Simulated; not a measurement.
System: Gd2SeO2, space group P-3m1.

```xyz
5
Lattice="3.8730 0.0000 0.0000 -1.9365 3.3541 0.0000 0.0000 0.0000 6.8540" Properties=species:S:1:pos:R:3 pbc="T T T"
Gd    0.0000    2.2361    1.9877
Gd    1.9365    1.1180    4.8663
Se    0.0000    0.0000    0.0000
O     0.0000    2.2361    4.2495
O     1.9365    1.1180    2.6045
```

Computed with an electronic-structure code: LDA with U = 3.6 eV on Gd f; plane-wave spin-polarised DFT, collinear, default PAW files, self-consistent single point. Settings: cutoff 420 eV, 10×10×6 k-mesh, Fermi-Dirac occupations, smearing width 0.1 eV, search for lower states off, initial order ferro ++, supercell matrix ([1, 0, 0], [0, 1, 0], [0, 0, 1]), start orbitals atoms, PAW set soft 2, starting moments 7 7 0 0 0 μB. The run is spin-polarised. Functional: LDA with U = 3.6 eV on Gd f. The cell is a database entry; whether it is the phase that this substance takes at low temperature was not checked, so the results belong to this structure alone. The program's own search for lower states was off in the run that this rests on. The 4f shell is half filled, so it carries no orbital moment to first order.

Q: What does the calculation give for the site moment?

By Hund's rule a half-filled 4f shell holds seven parallel spins, so Gd carries about 7 μB. The site moments add up to 13.56 μB, near the cell's 14.00 μB; the rest lies between the atoms. Symmetry leaves 3 kinds of site among the 5 atoms, and equivalent atoms carry values of equal size. Of the site moment by atom, the largest in size is 6.82 μB, on Gd1.

Site moment by atom:

| atom | site moment (μB) |
| --- | --- |
| Gd1 | 6.82 |
| Gd2 | 6.82 |
| Se3 | -0.02 |
| O4 | -0.03 |
| O5 | -0.03 |

The run (SCF, LDA+U, spin-polarised, Gd2SeO2, 5 atoms, k-mesh 10×10×6, cutoff 420 eV) took 12 s on 4 threads of Arm Neoverse V2, shared host.

[Logs and program files are shortened in this print: banners, set-up blocks, solver, clock and traceback lines can be left out without a mark of their own.]

[Logs are printed without paths, hosts, clocks, repeated set-up lines and the standing remarks that a program may print on its own settings, such as how far it seeks lower states.]

[Hosts, paths, dates, database ids (printed as entryN), source tags and the programs' standing remarks are cut or masked in the printed files.]

[Where a cell is said to come from a database of computed structures, the database is the Materials Project.]
